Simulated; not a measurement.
# Angle-resolved view of the (100) face of bcc Ta (8-atom slab), part 5 of 5

Wanted: the bands by layer, the work function or ionisation potential, and valence spectra of the (100) face of bcc Ta (8-atom slab).

DFT, PBE, plane-wave PAW, default files, scalar-relativistic (the session's first sound run).

So far, work function, upper face (eV): step 3 (relaxation, PBE) 3.84; step 4 (bands by layer, PBE) 3.84; step 5 (with spin–orbit coupling, PBE spin-orbit) 3.85; step 6 (with RPBE) 3.70; step 7 (constant-energy maps, PBE) 3.84.

**8. Spin texture**

This step: DFT, PBE, plane-wave PAW, default files, with spin-orbit coupling.

Spinor states on a small grid round the zone centre. With an inversion centre and no moments every level is a pair of opposite spins, so no net spin is expected.

Input file input.yaml:

```yaml
crystal:
  lattice:
    - [3.30256, 0.0, 0.0]
    - [0.0, 3.30256, 0.0]
    - [0.0, 0.0, 25.55896]
  atoms:
    - { symbol: Ta, position: [1.0, 1.0, 0.7220074805] }
    - { symbol: Ta, position: [0.5, 0.5, 0.6647114853] }
    - { symbol: Ta, position: [1.0, 1.0, 0.5992632354] }
    - { symbol: Ta, position: [0.5, 0.5, 0.532303349] }
    - { symbol: Ta, position: [1.0, 1.0, 0.467696651] }
    - { symbol: Ta, position: [0.5, 0.5, 0.4007367646] }
    - { symbol: Ta, position: [1.0, 1.0, 0.3352885147] }
    - { symbol: Ta, position: [0.5, 0.5, 0.2779925195] }
kpoints:
  mp_grid: { grid: [12, 12, 1] }
  band_path:
    path:
      - [-0.0788428, -0.0788428, 0.0]
      - [-0.0591321, -0.0788428, 0.0]
      - [-0.0394214, -0.0788428, 0.0]
      - [-0.0197107, -0.0788428, 0.0]
      - [0.0, -0.0788428, 0.0]
      - [0.0197107, -0.0788428, 0.0]
      # [... 73 more points ...]
      - [0.0591321, 0.0788428, 0.0]
      - [0.0788428, 0.0788428, 0.0]
    npoints: 1
scf:
  occupations: { method: fermi_dirac, width: 0.05 }
  n_extra_bands: 16
hamiltonian:
  xc: pbe
  pseudopotentials: { kind: paw_fr }
output:
  forces: true
  write_potential: true
  volumetric_format: []
  fatbands: true
magnetization:
  noncollinear: true
  spin_orbit: true
```

Started as:

```bash
> dft run input.yaml --threads 4 --pin off --max-ram 8192MiB --backend cpu --events-out ev --progress --plain --runs-dir out
```

Numbers of over 12 decimals in the logs are rounded to 6 here.

What it wrote:

```text
[...]
Crystal: 8 atoms, lattice volume = 278.769 Å³
Basis set: ecut = 420 eV, 5549 PW (Γ), exchange–correlation on 48×48×360 points (8 copies of the dense FFT grid, shifted against one another)
Bands: 120, of which v1, the nominal top of the filled ones, is band 104 counted from 1 (103 counted from 0)
Symmetry: 16 space group operations + 16 with time reversal
[...]
k-points: 28 of 144
Projection manifold: j_resolved (fully-relativistic pseudo-atomic orbitals)
[...]
SCF iter   1: F=—  HF=-79641.046846 eV  |F-HF|=—  |Δ(HF+E_count)|=         —  Δρ=4.70e-2  dr2=9.54e1  dr2_m=0.00e0 (ungated)  ethr=3.10e-3  |M|=0.00e0 ∫|m|=0.00e0 μB  |m|>n=0.0e0 m-floor=0.0e0 τ_xc=0.0e0  β_m=1.00  ⟨swp⟩=9.3  Hψ=9482  notcnv=0  defer=32
[...]
SCF iter  13: F=-79635.097498 eV  HF=-79635.097498 eV  |F-HF|=3.93e-10  |Δ(HF+E_count)|=   3.71e-9  Δρ=8.98e-7  dr2=6.82e-9  dr2_m=0.00e0 (ungated)  ethr=9.62e-11  |M|=0.00e0 ∫|m|=0.00e0 μB  |m|>n=0.0e0 m-floor=0.0e0 τ_xc=0.0e0  ⟨swp⟩=25.2  Hψ=15264  notcnv=0
SCF 1 converged in 13 iterations: F = -79635.097498 eV  dr2 = 6.82e-9
[...]
SCF converged after 13 iterations
Magnetization: |M| = 0.0000 μB,  M = (+0.0000, +0.0000, +0.0000) μB
Absolute magnetization: 0.0000 μB (∫|m|)
  site 0: m = (+0.0000, +0.0000, +0.0000) μB, |m| = 0.0000 μB  (R = 1.14 Å)
  site 1: m = (+0.0000, +0.0000, +0.0000) μB, |m| = 0.0000 μB  (R = 1.14 Å)
  site 2: m = (+0.0000, +0.0000, +0.0000) μB, |m| = 0.0000 μB  (R = 1.18 Å)
  site 3: m = (+0.0000, +0.0000, +0.0000) μB, |m| = 0.0000 μB  (R = 1.18 Å)
  site 4: m = (+0.0000, +0.0000, +0.0000) μB, |m| = 0.0000 μB  (R = 1.18 Å)
  site 5: m = (+0.0000, +0.0000, +0.0000) μB, |m| = 0.0000 μB  (R = 1.18 Å)
  site 6: m = (+0.0000, +0.0000, +0.0000) μB, |m| = 0.0000 μB  (R = 1.14 Å)
  site 7: m = (+0.0000, +0.0000, +0.0000) μB, |m| = 0.0000 μB  (R = 1.14 Å)
Free energy (F): -79635.097498 eV
[...]
Internal energy: -79635.029250 eV  (E = F + TS)
E sigma→0 (E₀):  -79635.063374 eV
Entropy (-TS):   -0.068249 eV (-8.531 meV/atom)
Fermi energy:    7.970818 eV
[...]
--- Forces (eV/Å), atoms counted from 1 ---
  atom   1  Ta     0.00000000     0.00000000    -0.02027955
  atom   2  Ta    -0.00000000     0.00000000    -0.02484630
  atom   3  Ta     0.00000000     0.00000000     0.04221117
  atom   4  Ta     0.00000000     0.00000000    -0.13099652
  atom   5  Ta     0.00000000     0.00000000     0.13099652
  atom   6  Ta     0.00000000     0.00000000    -0.04221117
  atom   7  Ta     0.00000000     0.00000000     0.02484630
  atom   8  Ta     0.00000000     0.00000000     0.02027955
  max |Σ_I F_I| component: 6.94e-18 eV/Å
--- Band table (eV; the first three rows and the last of 28) ---
  k-point 0: bands = [... 100 lower, 8.5446, 8.5446, 8.5481, 8.5481, 8.7160, 8.7160, 8.7259, 8.7259, ... 12 higher]
  k-point 1: bands = [... 100 lower, 8.4333, 8.4333, 8.4547, 8.4547, 8.5130, 8.5130, 8.7103, 8.7103, ... 12 higher]
  k-point 2: bands = [... 100 lower, 8.1172, 8.1172, 8.2405, 8.2405, 8.4142, 8.4142, 8.5707, 8.5707, ... 12 higher]
  k-point 27: bands = [... 100 lower, 7.8008, 7.8008, 7.8008, 7.8008, 8.7845, 8.7845, 8.7845, 8.7845, ... 12 higher]
```

Wall time 6.3 min (4 threads of Arm Neoverse V2, shared host); peak memory 3.5 GiB; 25 min of CPU time.

Numbers from this step:

```yaml
free_energy: -79635.0975 eV
energy_at_zero_smearing: -79635.0634 eV
smearing_term_ts: 0.06825 eV
fermi_energy: 7.971 eV
work_function_upper_face: 3.847 eV
work_function_lower_face: 3.847 eV
```

The spin that the program lists for each member of a degenerate pair is arbitrary, and the pair's sum vanishes, so no texture is drawn.

**9. Summary of results**

| Item | Value |
| --- | --- |
| work function | 3.84 eV |
| states held at the top | 0.01 eV at Γ (48 % on each face); -0.02 eV at Γ (49 % on each face); 0.71 eV at Γ (42 % on each face); -1.32 eV at M (40 % on each face) |
| Ta 5d centre of the filled part above −10 eV, from the plotted curve, middle | -1.65 eV |
| Ta 5d centre of the filled part above −10 eV, from the plotted curve, layer 1 | -1.68 eV |
| Ta 5d centre of the filled part above −10 eV, from the plotted curve, layer 3 | -1.82 eV |

In words: The Fermi level of the (100) face of bcc Ta (8-atom slab) lies 3.84 eV below the vacuum. 4 levels of weight over 0.3 between −3.0 and 1.4 eV at the labelled points keep to the outer layers (over 36 % in the top region, under 6 % in the middle), as surface states do (in so thin a slab a quantum-well level with a node in the middle can look the same); of these the nearest to the zero is at 0.01 eV (Γ). At 21.2 eV the valence spectrum has its highest listed peaks within 9.05 eV at 0.9 eV (Ta 5d), 1.4 eV (Ta 5d) and 2.9 eV (Ta 5d). At 1486.7 eV the valence spectrum has its highest listed peaks within 9.05 eV at 0.9 eV (Ta 5d), 1.4 eV (Ta 5d) and 2.9 eV (Ta 5d). The shell named is the one with most of the intensity, cross sections included, not always the one with most states there. In the main run, from 1486.7 eV towards hard X-rays the Ta 6s share grows by 13 points, as its cross section falls more slowly with photon energy than those of the shells it gains on. With spin-orbit coupling on, the work function stays within 0.02 eV. With RPBE, the work function moves from 3.84 to 3.70 eV. Small or evenly spaced maxima in the DOS and spectra can be ripples of the k-mesh or the slab's few quantum-well levels. The slab's own atoms span 11.3 Å, so bulk bands appear as a few quantum-well levels, and states of the two faces can mix.

[Logs are printed without paths, hosts, clocks, repeated set-up lines and the standing remarks that a program may print on its own settings, such as how far it seeks lower states.]

[Hosts, paths, dates, database ids (printed as entryN), source tags and the programs' standing remarks are cut or masked in the printed files.]

[Maps of the electrostatic potential energy from the program leave out the sawtooth potential of an applied field or a dipole correction, so their vacuum need not be flat; work functions include it.]
